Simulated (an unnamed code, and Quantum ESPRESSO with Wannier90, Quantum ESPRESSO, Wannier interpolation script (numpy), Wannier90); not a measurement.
## SrTl in the unnamed code and in Quantum ESPRESSO with Wannier90

Aim: run one cell of SrTl through two programs and see how far the Hall conductivities agree.

Calculated with the unnamed code, and Quantum ESPRESSO with Wannier90; PBE, plane waves, spinors with spin–orbit coupling; Wannier interpolation.

The database entry behind the starting cell is an old determination (1933), so it need not match the best structure at ambient conditions.

### Step 1. The starting structure

The structure is cubic, space group Pm-3m (No. 221). Conventional cell: a = 4.032 Å, b = 4.032 Å, c = 4.032 Å, α = 90.00°, β = 90.00°, γ = 90.00°. Nearest to Sr lie 8 Tl at 3.49 Å. Nearest to Tl lie 8 Sr at 3.49 Å. Farther neighbours are not listed.

The cell is taken from the Crystallography Open Database. 

### Step 2. SCF on spinors, the unnamed code

A spin Hall current needs spin–orbit coupling here, so the states are spinors from the start. The run fixes the density and the energy scale for the windows of the Wannier step. A path through the zone is solved too, as a test for the model.

input.yaml

```yaml
crystal:
  lattice:
    - [4.032, 0.0, 0.0]
    - [0.0, 4.032, 0.0]
    - [0.0, 0.0, 4.032]
  atoms:
    - { symbol: Sr, position: [0.0, 0.0, 0.0] }
    - { symbol: Tl, position: [0.5, 0.5, 0.5] }
kpoints:
  mp_grid: { grid: [5, 5, 5] }
  band_path:
    path:
      - [0.0, 0.0, 0.0]
      - [0.0, 0.5, 0.0]
      - [0.5, 0.5, 0.0]
      - [0.0, 0.0, 0.0]
      - [0.5, 0.5, 0.5]
      - [0.0, 0.5, 0.0]
    npoints: 15
scf:
  occupations: { method: fermi_dirac, width: 0.05 }
  n_extra_bands: 23
  max_iter: 120
hamiltonian:
  xc: pbe
magnetization:
  noncollinear: true
  spin_orbit: true
output:
  write_bands: true
  eigenvalues: true
checkpoint:
  write: ck
```

Command:

```sh
$ dft run input.yaml --threads 2 --pin off --max-ram 6144MiB --backend cpu --events-out ev --progress --plain --runs-dir out
```

Numbers of over 12 decimals in the logs are rounded to 6 here.

The program printed:

```text
scf.n_extra_bands = 23 over 23 filled bands (N_el = 23.0): the run solves 46 bands
Engine: dft, aarch64-unknown-linux-gnu
Pseudopotentials: kind: paw_fr
Pseudopotential: Sr, paw_fr, valence charge 10, recommended cutoff 420 eV (normal), Sr.paw#standard-fr
Pseudopotential: Tl, paw_fr, valence charge 13, recommended cutoff 420 eV (normal), Tl.paw#standard-fr
Functional definition: PBE
[...]
k-point 0: bands = [... 19 lower, 1.2334, 10.2918, 10.2918, 10.2918, 10.2918, 10.8493, 10.8493, 12.3910, ... 19 higher]
  k-point 1: bands = [... 19 lower, 1.6251, 8.6324, 8.6324, 10.4031, 10.4031, 10.9264, 10.9264, 11.6888, ... 19 higher]
  k-point 2: bands = [... 19 lower, 2.5340, 6.4452, 6.4452, 10.4296, 10.4296, 10.6121, 10.6121, 11.0028, ... 19 higher]
  k-point 9: bands = [... 19 lower, 3.9369, 7.4381, 7.4381, 8.1087, 8.1087, 8.6027, 8.6027, 12.4573, ... 19 higher]
[key lines of the parts left out:]
SCF converged after 7 iterations
Magnetization: |M| = 0.0000 μB,  M = (+0.0000, +0.0000, +0.0000) μB
Free energy (F): -15025.724479 eV
Fermi energy:    9.204217 eV
```

Wall time 19 s (2 threads of Arm Neoverse V1, shared host); peak memory 0.49 GiB.

Read from the output:

- Fermi energy: 9.204 eV

The run, held to time reversal, converged; its Fermi energy lies at 9.20 eV on this program's zero.

### Step 3. Wannier functions

Hall sums need up to millions of k-points, far too many to solve directly. Wannier functions carry the Hamiltonian from a coarse mesh to any point. States in the frozen window are kept exactly on the mesh, and the wide outer window gives the s and p orbitals states to project on.

Trial orbitals: Sr 5s, Sr 5p, Sr 4d, Tl 6s and Tl 6p (26 spinor functions). The windows are counted from the Fermi energy of the run before: outer to 24.3 eV above it, frozen to 3.0 eV.

input.yaml, the sections that differ from step 2:

```yaml
kpoints:
  mp_grid: { grid: [5, 5, 5] }
checkpoint:
  read: ck
output:
  wannier:
    kmesh: [4, 4, 4]
    projections:
      - { species: Sr, l: s, shell: 5 }
      - { species: Sr, l: p, shell: 5 }
      - { species: Sr, l: d, shell: 4 }
      - { species: Tl, l: s, shell: 6 }
      - { species: Tl, l: p, shell: 6 }
    seedname: w
    disentanglement: { window: [1.08, 33.5], frozen_window: [1.08, 12.2] }
# crystal, scf, hamiltonian, magnetization: as in step 2
```

The program printed:

```text
Sr: the file doesn't list 4d, so it is added from the neutral free atom; the dataset's partial waves leave at most 4.5e-5 of an orbital's norm unspanned inside its sphere
Sr: the file doesn't list 5p, so it is added from the neutral free atom; the dataset's partial waves leave at most 1.3e-4 of an orbital's norm unspanned inside its sphere
[...]
Crystal: 2 atoms, lattice volume = 65.548 Å³
[...]
k-point 0: bands = [... 19 lower, 1.2334, 10.2919, 10.2919, 10.2919, 10.2919, 10.8493, 10.8493, 12.3910, ... 19 higher]
  k-point 1: bands = [... 19 lower, 1.6251, 8.6324, 8.6324, 10.4032, 10.4032, 10.9264, 10.9264, 11.6888, ... 19 higher]
  k-point 2: bands = [... 19 lower, 2.5340, 6.4452, 6.4452, 10.4296, 10.4296, 10.6121, 10.6121, 11.0028, ... 19 higher]
  k-point 9: bands = [... 19 lower, 3.9369, 7.4381, 7.4381, 8.1087, 8.1087, 8.6027, 8.6027, 12.4573, ... 19 higher]
[key lines of the parts left out:]
SCF converged after 2 iterations
Magnetization: |M| = 0.0000 μB,  M = (+0.0000, +0.0000, +0.0000) μB
Free energy (F): -15025.724479 eV
Fermi energy:    9.204212 eV
```

It took 33 s on 2 threads; peak memory 0.68 GiB; 64 s of CPU time.

The run warns that some states missed the solver's threshold; the test on the path below shows whether that reached the model.

The run wrote the overlaps, projections and energies for the next step.

### Step 4. Interpolation on dense meshes

The spin Berry curvature peaks sharply where spin–orbit coupling splits states near the Fermi energy, so the sum is repeated on finer meshes, and a temperature smooths the occupation step.

A script picks the subspace from the projections, lowers the spread by a short descent, and takes spin and orbital operators from the orthonormalised projections. Pairs of states closer than 0.02 eV are damped in the spin and orbital sums (the key broadening serves the optics alone). Meshes are rounded to multiples of the Wannier mesh, and the results are averaged over the point group, which imposes its zeros and equalities. The tops of the windows are set anew from the energies on the Wannier mesh. The key l_leaves_out drops the listed p shells from the orbital operator. 

berry.in

```
seed = w
model = projections
fermi_energy = 9.20422
temperature = 300
threads = 2
electrons = 5
meshes = 24 24 24  52 52 52  76 76 76
reduce_mesh = true
outer_window = 1.08 32.55
frozen_window = 1.08 12.20
subspace_iterations = 15
spread_steps = 150
start = atomic
l_leaves_out = 2  # p shells of the metals
broadening = 0.1
bands_file = bands.tsv
path = 0 0 0  0 0.5 0  0.5 0.5 0  0 0 0  0.5 0.5 0.5  0 0.5 0
check_window = 1.5
```

Command:

```sh
$ python berry.py berry.in
```

The program printed:

```text
Wannier interpolation of Berry-phase quantities

 bands 80, functions 26, k-points 64 (4 4 4), neighbours 6
 states in the outer window: 54 to 58; frozen: 8 to 12
 subspace: Omega_I = 40.6314 A^2 after 15 iterations; least singular value of the projections 9.35e-02; spread descent 31 steps; share on the trial orbitals 0.9874
 total spread 66.5581 A^2
   n      centre (A)                     spread (A^2)
   1    0.0000    0.0000    0.0000     2.8132
   2    0.0000    0.0000    0.0000     2.8132
   3    0.0000    0.0000    0.0000     3.6201
   4    0.0000    0.0000    0.0000     3.6201
   5    0.0000    0.0000    0.0000     3.6194
   6    0.0000    0.0000    0.0000     3.6194
[...]
sums are averaged over 96 operations of the point group (48 with time reversal)
 Fermi level of the model for 5 electrons at 300 K: 9.0290 eV (-175 meV from the typed one)

 bands on the path within 1.5 eV of the Fermi level: miss against the run's own, r.m.s. 15.6 meV, largest 52 meV (564 levels)
 model ready after 6 s

 anomalous Hall conductivity at the Fermi level (S/cm)
   mesh            T = 0: yz          zx          xy    |  T: yz          zx          xy       seconds   points summed
   24   24   24          0.0         0.0         0.0  |         0.0         0.0         0.0       9.4     13824
   52   52   52          0.0         0.0         0.0  |         0.0         0.0         0.0       3.9      5376
   76   76   76          0.0         0.0         0.0  |         0.0         0.0         0.0       9.8     14080
 mesh 24 24 24: spin Hall z:xy x:yz y:zx     119.1     119.1     119.1; orbital     874.2     874.2     874.2; Nernst   0.000   0.000   0.000
 mesh 52 52 52: spin Hall z:xy x:yz y:zx     111.3     111.3     111.3; orbital     874.9     874.9     874.9; Nernst   0.000   0.000   0.000
 mesh 76 76 76: spin Hall z:xy x:yz y:zx     111.9     111.9     111.9; orbital     874.7     874.7     874.7; Nernst   0.000   0.000   0.000
 largest part removed by the averaging on the shifted mesh 24 24 24 (noise of model and mesh): ahc 0, shc 3, ohc 6

 at the Fermi level, T = 300 K: states below 4.999, density of states 1.175 /eV a cell
[...]
plasma energies xx yy zz (eV):    5.009    5.009    5.009
[...]
spin Hall conductivity ((hbar/e) S/cm); rows current, columns field
   x         0.0        0.0        0.0
             0.0        0.0      111.9
             0.0     -111.9        0.0
   y         0.0        0.0     -111.9
             0.0        0.0        0.0
           111.9        0.0        0.0
   z         0.0      111.9        0.0
          -111.9        0.0        0.0
             0.0        0.0        0.0
 orbital (atom-centred) Hall conductivity ((hbar/e) S/cm); rows current, columns field
   x         0.0        0.0        0.0
             0.0        0.0      874.7
             0.0     -874.7        0.0
   y         0.0        0.0     -874.7
             0.0        0.0        0.0
           874.7        0.0        0.0
   z         0.0      874.7        0.0
          -874.7        0.0        0.0
             0.0        0.0        0.0
[...]
done after 29 s
```

Elapsed: 29 s, on 2 threads; peak memory 0.24 GiB; 54 s of CPU time.

Counting electrons on the dense mesh moves the Fermi energy by -175 meV from the typed one; the mesh and smearing of the self-consistent run and the miss of the model all enter. All sums of the script use the moved value.

The model follows the run's bands within 1.5 eV of the Fermi energy to 16 meV r.m.s. and 52 meV at worst, inside the 50 and 400 meV that were set as limits.

On the meshes from coarse to fine the spin Hall component z:xy at 300 K reads 119, 111 and 112 (hbar/e) S/cm. The last step changes it by under 1 %, so at the Fermi energy the sum has settled for this model.

T = 300 K, mesh [76, 76, 76]. Spin Hall conductivity, z:xy = x:yz = y:zx against shift of the Fermi energy, zero at the neutral filling:

```tsv
shift of the Fermi energy (eV)	spin Hall conductivity, z:xy = x:yz = y:zx ((hbar/e) S/cm)
-1.50	45.5
-1.40	28.2
-1.35	2.4
-1.25	-53.1
-1.20	-74.2
-1.10	-124
-1.00	-143
-0.95	-145
-0.85	-142
-0.75	-122
-0.70	-98
-0.60	-7.1
-0.55	37.4
-0.45	84.3
-0.35	106
-0.30	113
-0.20	118
-0.10	117
-0.05	114
0.00	112
0.05	109
0.10	112
0.20	209
0.30	266
0.35	272
0.45	267
0.55	241
0.60	222
0.70	138
0.75	113
0.85	61.3
0.95	16.2
1.00	-3.4
1.10	-35.5
1.20	-42
1.25	-22
1.35	10.4
1.40	16.5
1.50	27.1
```

### Step 5. Self-consistent run, Quantum ESPRESSO

The second program starts from the same cell.

scf.in

```
&control
  calculation = 'scf', prefix = 'w', outdir = './tmp', pseudo_dir = './pseudo'
/
&system
  ibrav = 0, nat = 2, ntyp = 2
  ecutwfc = 58
  occupations = 'smearing', smearing = 'fd', degauss = 0.003675
  nbnd = 47
  noncolin = .true., lspinorb = .true.
/
&electrons
  conv_thr = 1e-09, mixing_beta = 0.4, mixing_mode = 'plain', electron_maxstep = 100
/
CELL_PARAMETERS angstrom
 4.03200000 0.00000000 0.00000000
 0.00000000 4.03200000 0.00000000
 0.00000000 0.00000000 4.03200000
ATOMIC_SPECIES
 Sr 1.0 Sr.upf
 Tl 1.0 Tl.upf
ATOMIC_POSITIONS crystal
 Sr 0.00000000 0.00000000 0.00000000
 Tl 0.50000000 0.50000000 0.50000000
K_POINTS automatic
 5 5 5 0 0 0
```

Command:

```sh
$ OMP_NUM_THREADS=1 mpirun -n 2 pw.x -nk 2 -in scf.in > scf.out
```

The program printed:

```text
[excerpt: banner, timings and solver notes left out]
Program PWSCF v.7.5 starts
     bravais-lattice index     =            0
     lattice parameter (alat)  =       7.6194  a.u.
     unit-cell volume          =     442.3420 (a.u.)^3
     number of atoms/cell      =            2
     number of atomic types    =            2
     number of electrons       =        23.00
     number of Kohn-Sham states=           47
[...]
Called by electrons:
     Called by c_bands:
     Called by *egterg:
     Called by h_psi:
     General routines
     Parallel routines
=------------------------------------------------------------------------------=
   JOB DONE.
=------------------------------------------------------------------------------=
=------------------------------------------------------------------------------=
   JOB DONE.
=------------------------------------------------------------------------------=
[key lines of the parts left out:]
!    total energy              =    -189.86568013 Ry
the Fermi energy is     9.4377 ev
convergence has been achieved in   9 iterations
```

This step gave:

```yaml
fermi_energy: 9.438 eV
```

The run, held to time reversal, converged; its Fermi energy lies at 9.44 eV on this program's zero.

### Step 6. Non-self-consistent run

This interface needs every point of a uniform mesh, without symmetry, and many empty states for the outer window.

nscf.in

```
&control
  calculation = 'nscf', prefix = 'w', outdir = './tmp', pseudo_dir = './pseudo', verbosity = 'low'
/
&system
  ibrav = 0, nat = 2, ntyp = 2
  ecutwfc = 58
  occupations = 'smearing', smearing = 'fd', degauss = 0.003675
  nbnd = 72
  noncolin = .true., lspinorb = .true.
  nosym = .true., noinv = .true.
/
&electrons
  conv_thr = 1e-09, mixing_beta = 0.4, mixing_mode = 'plain', electron_maxstep = 100, diago_full_acc = .true.
/
CELL_PARAMETERS angstrom
 4.03200000 0.00000000 0.00000000
 0.00000000 4.03200000 0.00000000
 0.00000000 0.00000000 4.03200000
ATOMIC_SPECIES
 Sr 1.0 Sr.upf
 Tl 1.0 Tl.upf
ATOMIC_POSITIONS crystal
 Sr 0.00000000 0.00000000 0.00000000
 Tl 0.50000000 0.50000000 0.50000000
K_POINTS crystal
64
 0.0000000000 0.0000000000 0.0000000000 0.01562500
 0.0000000000 0.0000000000 0.2500000000 0.01562500
 0.0000000000 0.0000000000 0.5000000000 0.01562500
 ... (the rest of the uniform mesh)
```

Command:

```sh
$ OMP_NUM_THREADS=1 mpirun -n 2 pw.x -nk 2 -in nscf.in > nscf.out
```

The program printed:

```text
[excerpt: banner, timings and solver notes left out]
[banner, memory and clock lines left out]
     bravais-lattice index     =            0
     lattice parameter (alat)  =       7.6194  a.u.
     unit-cell volume          =     442.3420 (a.u.)^3
     number of atoms/cell      =            2
     number of atomic types    =            2
     number of electrons       =        23.00
     number of Kohn-Sham states=           72
     kinetic-energy cutoff     =      58.0000  Ry
     charge density cutoff     =     232.0000  Ry
[...]
15.5692  15.5692  15.9057  15.9057  16.5704  16.5704  18.8980  18.8980
    19.0313  19.0313  20.7039  20.7039  21.2612  21.2612  21.5559  21.5559
    22.1301  22.1301  25.1940  25.1940  25.4942  25.4942  25.5666  25.5666
    26.3977  26.3977  27.2398  27.2398  27.2702  27.2702  28.7217  28.7217
    31.5003  31.5003  31.5431  31.5431  32.7108  32.7108  33.0057  33.0057
     the Fermi energy is     9.2599 ev
     (compare with:     9.4377 eV, computed in scf)
     XML data file, pseudopotentials, collected wavefunctions
```

### Step 7. The interface to Wannier90

Overlaps between neighbouring points give spreads and the position operator; the spin matrices serve the spin current.

pw2wan.in

```
&inputpp
  outdir = './tmp', prefix = 'w', seedname = 'w'
  write_mmn = .true., write_amn = .true., write_spn = .true., spn_formatted = .true.
/
```

Command:

```sh
$ OMP_NUM_THREADS=1 mpirun -n 2 pw2wannier90.x -in pw2wan.in > pw2wannier90.out
```

The program printed:

```text
[excerpt: banner, timings and solver notes left out]
[banner, memory and clock lines left out]
     Reading nscf_save data
     ./tmp/w.save/
     IMPORTANT: XC functional enforced from input :
     Exchange-correlation= PBE
                           (   1   4   3   4   0   0   0)
     Any further DFT definition will be discarded
     Please, verify this is what you really want
     Reading collected, re-writing distributed wavefunctions
      Spin CASE ( non-collinear )
  Wannier mode is: standalone
  -----------------
  *** Reading nnkp
  -----------------
[...]
0.000000    0.000000    0.000000  1  1  1    1.000000
[... cut ...]
  *** Compute  A projections
  Number of local k points =       64
  AMN calculated
  ---------------
  *** Compute  M
  ---------------
  Number of local k points =       64
  MMN calculated
  ------------------
  *** Compute  Spin
  ------------------
  Number of local k points =       64
  SPIN calculated
  *** Orbital terms are not computed
  *** SHC terms are not computed
  ----------------
  *** Write bands
  ----------------
  *** Plot info is not printed
  *** Parity info is not printed
  ------------
  *** Stop pp
  ------------
     Internal routines:
     Internal routines:
```

### Step 8. Wannier90

The subspace is chosen for smoothness across the zone with the frozen states kept; with no localisation steps the functions are the projections of the trial orbitals on that subspace.

w.win

```
num_wann = 26
num_bands = 54
exclude_bands = 1-18
dis_win_max = 30.8
dis_froz_max = 12.44
dis_num_iter = 100
dis_conv_tol = 1e-7
dis_mix_ratio = 0.8
num_iter = 0
conv_tol = 1e-6
conv_window = 4
num_print_cycles = 50
guiding_centres = true
spinors = true
spn_formatted = true
write_u_matrices = true
begin projections
f=0.000000,0.000000,0.000000:s;p;d
f=0.500000,0.500000,0.500000:s;p
end projections
begin unit_cell_cart
ang
 4.03200000 0.00000000 0.00000000
 0.00000000 4.03200000 0.00000000
 0.00000000 0.00000000 4.03200000
end unit_cell_cart
begin atoms_frac
Sr 0.00000000 0.00000000 0.00000000
Tl 0.50000000 0.50000000 0.50000000
end atoms_frac
mp_grid = 4 4 4
begin kpoints
 0.0000000000 0.0000000000 0.0000000000
 0.0000000000 0.0000000000 0.2500000000
 0.0000000000 0.0000000000 0.5000000000
 ... (the rest of the uniform mesh)
end kpoints
```

Command:

```sh
$ OMP_NUM_THREADS=1 mpirun -n 2 wannier90.x w > wannier90.out
```

The program printed:

```text
[excerpt: banners, tables of k-points and intermediate centres left out]
                                    SYSTEM
                                    ------
                              Lattice Vectors (Ang)
                    a_1     4.032000   0.000000   0.000000
                    a_2     0.000000   4.032000   0.000000
                    a_3     0.000000   0.000000   4.032000
                   Unit Cell Volume:      65.54832  (Ang^3)
                        Reciprocal-Space Vectors (Ang^-1)
                    b_1     1.558330   0.000000   0.000000
[...]
 All done: wannier90 exiting
```

This step gave:

```yaml
gauge_invariant_spread: 42.01 Å²
diagonal_spread: 0.001436 Å²
off_diagonal_spread: 27.02 Å²
total_spread: 69.03 Å²
```

Interpolated by postw90 (geninterp) along a path through the zone, the model misses the run's bands near the Fermi energy by 29 meV r.m.s. (102 meV at most).

[end of part 1 of 2]

[Logs and program files are shortened in this print: banners, set-up blocks, solver, clock and traceback lines can be left out without a mark of their own.]

[Logs are printed without paths, hosts, clocks, repeated set-up lines and the standing remarks that a program may print on its own settings, such as how far it seeks lower states.]

[Hosts, paths, dates, database ids (printed as entryN), source tags and the programs' standing remarks are cut or masked in the printed files.]

[Where a cell is said to come from a database of computed structures, the database is the Materials Project.]

[Lattice constants of own cells that a recipe calls measured were typed without a cited source.]
